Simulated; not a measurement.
# GaO (model structure): convergence and level of theory in optics, part 2 of 2

Aim: to see which settings the spectrum of GaO (model structure) depends on, and what each costs. The structure is a model built here, which may or may not match a known phase. The cell given below was relaxed beforehand with the program.

DFT, PBE, plane-wave PAW, default files, scalar-relativistic, independent-particle optical response without local fields.

So far. Step 3 (Spin-orbit coupling): The static polarisability stays at 2.50 Å, the least direct gap stays at 2.18 eV, the onset stays at 3.11 eV and the strongest peak stays at 3.76 eV, at 10 times the base run's time. Step 5 (Functional r2SCAN): The static polarisability goes from 2.50 to 2.16 Å, the least direct gap goes from 2.18 to 2.66 eV, the onset goes from 3.11 to 3.50 eV and the strongest peak goes from 3.76 to 4.16 eV, at 2.1 times the base run's time.

## (6) Sum at the mesh points, 29×29×1 (continued)

The absorbance of the free sheet has structure finer than the step of the table below, so its rows give means over 0.25 eV, whole bins alone (the curve runs from 0 to 12 eV). Peaks (eV: height): base run 3.750: 18.7, 6.300: 12.8, 8.400: 14.2, 10.300: 12.1, 11.300: 13.8, 11.550: 15.6; sum at the mesh points, 29×29×1 3.750: 22.3, 6.250: 15.5, 6.400: 14.3, 7.150: 14.0, 7.900: 15.4, 8.300: 16.1, 11.550: 16.1.

The runs together. The absorbance of the free sheet by photon energy; means over each step:

```csv
photon energy (eV),base run (%),"sum at the mesh points, 29×29×1 (%)"
2.75,0,0
3.00,0.145,0.146
3.25,5.85,5.92
3.50,8.89,8.87
3.75,14.8,14.5
4.00,8.47,8.82
4.25,5.74,4.97
4.50,4.49,5.07
4.75,3.81,3.42
5.00,3.42,3.56
5.25,3.59,3.64
5.50,3.75,3.55
5.75,5.63,5.83
6.00,9.52,8.88
6.25,11.5,12.0
6.50,10.5,9.85
6.75,10.6,11.5
7.00,10.6,9.30
7.25,10.1,10.9
7.50,10.2,9.58
7.75,10.8,10.6
8.00,12.3,12.3
8.25,12.2,12.9
8.50,12.1,11.7
8.75,6.92,6.48
9.00,7.14,7.98
9.25,6.25,5.47
9.50,8.00,8.57
9.75,10.3,9.56
10.00,11.2,11.3
10.25,11.6,11.8
10.50,10.2,10.1
10.75,8.84,8.98
11.00,8.46,8.54
11.25,11.8,11.4
11.50,12.6,12.9
11.75,13.1,13.1
```

The static polarisability stays at 2.50 Å and the least direct gap stays at 2.18 eV, in 61 % of the base run's time.

## (7) Functional LDA

The cell stays as it is, so only the potential changes with the functional.

This step: DFT, LDA, plane-wave PAW, default files, scalar-relativistic, independent-particle optical response without local fields.

Input file input.yaml:

```yaml
crystal:
  lattice:
    - [3.0992659771, 0.0, 0.0]
    - [4.6488989657, 2.6840430693, 0.0]
    - [0.0, 0.0, 31.661982814]
  atoms:
    - { symbol: Ga, position: [0.0, 0.0, 0.3656518368] }
    - { symbol: Ga, position: [0.0, 0.0, 0.2865498943] }
    - { symbol: O, position: [0.0, 0.6666666667, 0.3887816234] }
    - { symbol: O, position: [0.0, 0.6666666667, 0.2634201076] }
  periodic: [true, true, false]
kpoints:
  mp_grid: { grid: [17, 17, 1] }
scf:
  occupations: { method: fixed }
hamiltonian:
  xc: lda
  pseudopotentials: { kind: paw }
output:
  optics:
    e_range: [0, 12]
    de: 0.05
    sigma: 0.05
    nscf_kmesh: { grid: [29, 29, 1] }
    bands: { spectra_wanted_up_to: 12 }
```

Command:

```sh
> dft run input.yaml --threads 4 --pin off --max-ram 8192MiB --backend cpu --events-out ev --progress --plain --runs-dir out
```

Numbers of over 12 decimals in the logs are rounded to 6 here.

The log of the run:

```text
[...]
Crystal: 4 atoms, lattice volume = 263.382 Å³
Basis set: ecut = 420 eV, 5109 PW (Γ)
Bands: 23, of which v1, the nominal top of the filled ones, is band 19 counted from 1 (18 counted from 0)
[...]
k-points: 33 of 289 (time reversal used)
[...]
SCF 1 converged in 10 iterations: F = -8525.187527 eV  dr2 = 2.43e-12
[...]
SCF converged after 10 iterations
Free energy (F): -8525.187527 eV
[...]
Fermi energy:    -7.302793 eV
[...]
(head of the table of spectra)
# eps_inf(xx yy zz) = 2.008928 2.008928 1.996011
# eps_inf_bands = all
# eps_inf_summed_bands(xx yy zz) = 1.967631 1.967631 1.947661
# eps_inf_completed(xx yy zz) = 2.008928 2.008928 1.996011
# k_sum = mesh_cells
# eps2_relative_error = 0.0102
# eps_inf_relative_error = 0.0040
# f_sum_n_eff(xx yy zz) = 11.673644 11.673644 10.473758 of n_electrons = 38.000000
# f_sum_n_eff_momentum_only(xx yy zz) = 11.670544 11.670544 10.444345
# n_bands = 45
# n_bands_set_by = photon_energy
# valid_up_to_ev = 16.248457
# evaluated_top_ev = 38.400000
# all_electron_strengths = true
# band_completion = completed
# lanczos_steps = 9
# wanted_up_to_ev = 12.000000
# change_inside_cells = 0.0005 (estimated)
```

It took 49 s on 4 threads of Intel Xeon 6975P-C (Granite Rapids), shared host; peak memory 1.9 GiB; 3.1 min of CPU time.

This step gave:

| Item | Value |
| --- | --- |
| static polarisability along x | 2.542 Å |
| onset (0.5 % absorbance, or the direct gap if higher) | 3.100 eV |
| strongest absorbance peak | 3.785 eV |
| peak absorbance | 18.51 % |
| least direct gap on the mesh | 2.081 eV |
| bands summed | 45 |
| spectra valid up to | 16.25 eV |
| program's estimate of the k-sum error in Im epsilon | 1 % |
| electrons in the f-sum | 11.67 |

The absorbance of the free sheet has structure finer than the step of the table below, so its rows give means over 0.25 eV, whole bins alone (the curve runs from 0 to 12 eV). Peaks (eV: height): base run 3.750: 18.7, 6.300: 12.8, 8.400: 14.2, 10.300: 12.1, 11.300: 13.8, 11.550: 15.6; functional LDA 3.800: 18.2, 6.250: 13.3, 8.250: 15.1, 10.400: 12.3, 11.150: 12.5, 11.650: 15.8.

The runs together. Table of absorbance of the free sheet by photon energy; means over each step:

```csv
photon energy (eV),base run (%),functional LDA (%)
2.75,0,0
3.00,0.145,0.245
3.25,5.85,6.02
3.50,8.89,9.29
3.75,14.8,14.5
4.00,8.47,8.57
4.25,5.74,5.66
4.50,4.49,4.42
4.75,3.81,3.76
5.00,3.42,3.56
5.25,3.59,3.76
5.50,3.75,4.12
5.75,5.63,5.32
6.00,9.52,9.27
6.25,11.5,11.8
6.50,10.5,11.3
6.75,10.6,11.2
7.00,10.6,10.8
7.25,10.1,10.5
7.50,10.2,10.8
7.75,10.8,11.7
8.00,12.3,13.0
8.25,12.2,14.1
8.50,12.1,10.0
8.75,6.92,6.98
9.00,7.14,6.78
9.25,6.25,6.00
9.50,8.00,8.94
9.75,10.3,10.5
10.00,11.2,10.1
10.25,11.6,11.6
10.50,10.2,11.6
10.75,8.84,9.55
11.00,8.46,9.86
11.25,11.8,11.4
11.50,12.6,13.1
11.75,13.1,12.6
```

The static polarisability goes from 2.50 to 2.54 Å, the least direct gap goes from 2.18 to 2.08 eV, the onset goes from 3.11 to 3.10 eV and the strongest peak goes from 3.76 to 3.78 eV, in 78 % of the base run's time.

## (8) The ladder

Missteps, static runs and runs along another axis are left out of this table.

Times are for 4 threads of Intel Xeon 6975P-C (Granite Rapids), shared host. The series side by side:

```csv
no.,run,static polarisability along x (Å),least direct gap on the mesh (eV),time,memory (GiB)
1,spectrum,2.501,2.181,63 s,1.9
2,spin-orbit coupling,2.501,2.181,11 min,5.0
3,functional r2SCAN,2.159,2.659,2.3 min,2.8
4,"sum at the mesh points, 29×29×1 (k not converged)",2.501,2.181,38 s,1.5
5,functional LDA,2.542,2.081,49 s,1.9
```

## (9) What came out

```yaml
static_polarisability_along_x: 2.50 Å
onset_0p5_absorbance_or_the_direct_gap_if_higher: 3.11 eV
strongest_absorbance_peak: 3.76 eV
peak_absorbance: 18.8 %
```

In words: The static polarisability, missteps apart, moves most in “functional r2SCAN” (-14 %) and “functional LDA” (+2 %). It changes by under 1 % in “spin-orbit coupling” and “sum at the mesh points, 29×29×1”. The absorbance passes 0.5 % only at 3.11 eV, 0.93 eV above the least direct gap: the lowest transitions are weak or forbidden for this polarisation, or few states take part. Across the runs of step 8 the static polarisability along x runs from 2.16 Å (functional r2SCAN) to 2.54 Å (functional LDA), while the wall time spans a factor of 17. Excitons and phonon-assisted transitions are missing, and so are local fields; PBE gaps are as a rule too small, which pulls the onset down and the polarisability up. In the base run ε includes the program's bounded estimate of what the bands above those summed add. In the base run the cell is 31.7 Å high, and the in-plane polarisability is (ε − 1) times that height over 4π; a run in another cell uses its own height. Besides steps told in other documents, this task had 1 step that the program refused or didn't finish; those not told in a step above aren't shown.

[Logs are printed without paths, hosts, clocks, repeated set-up lines and the standing remarks that a program may print on its own settings, such as how far it seeks lower states.]

[Hosts, paths, dates, database ids (printed as entryN), source tags and the programs' standing remarks are cut or masked in the printed files.]
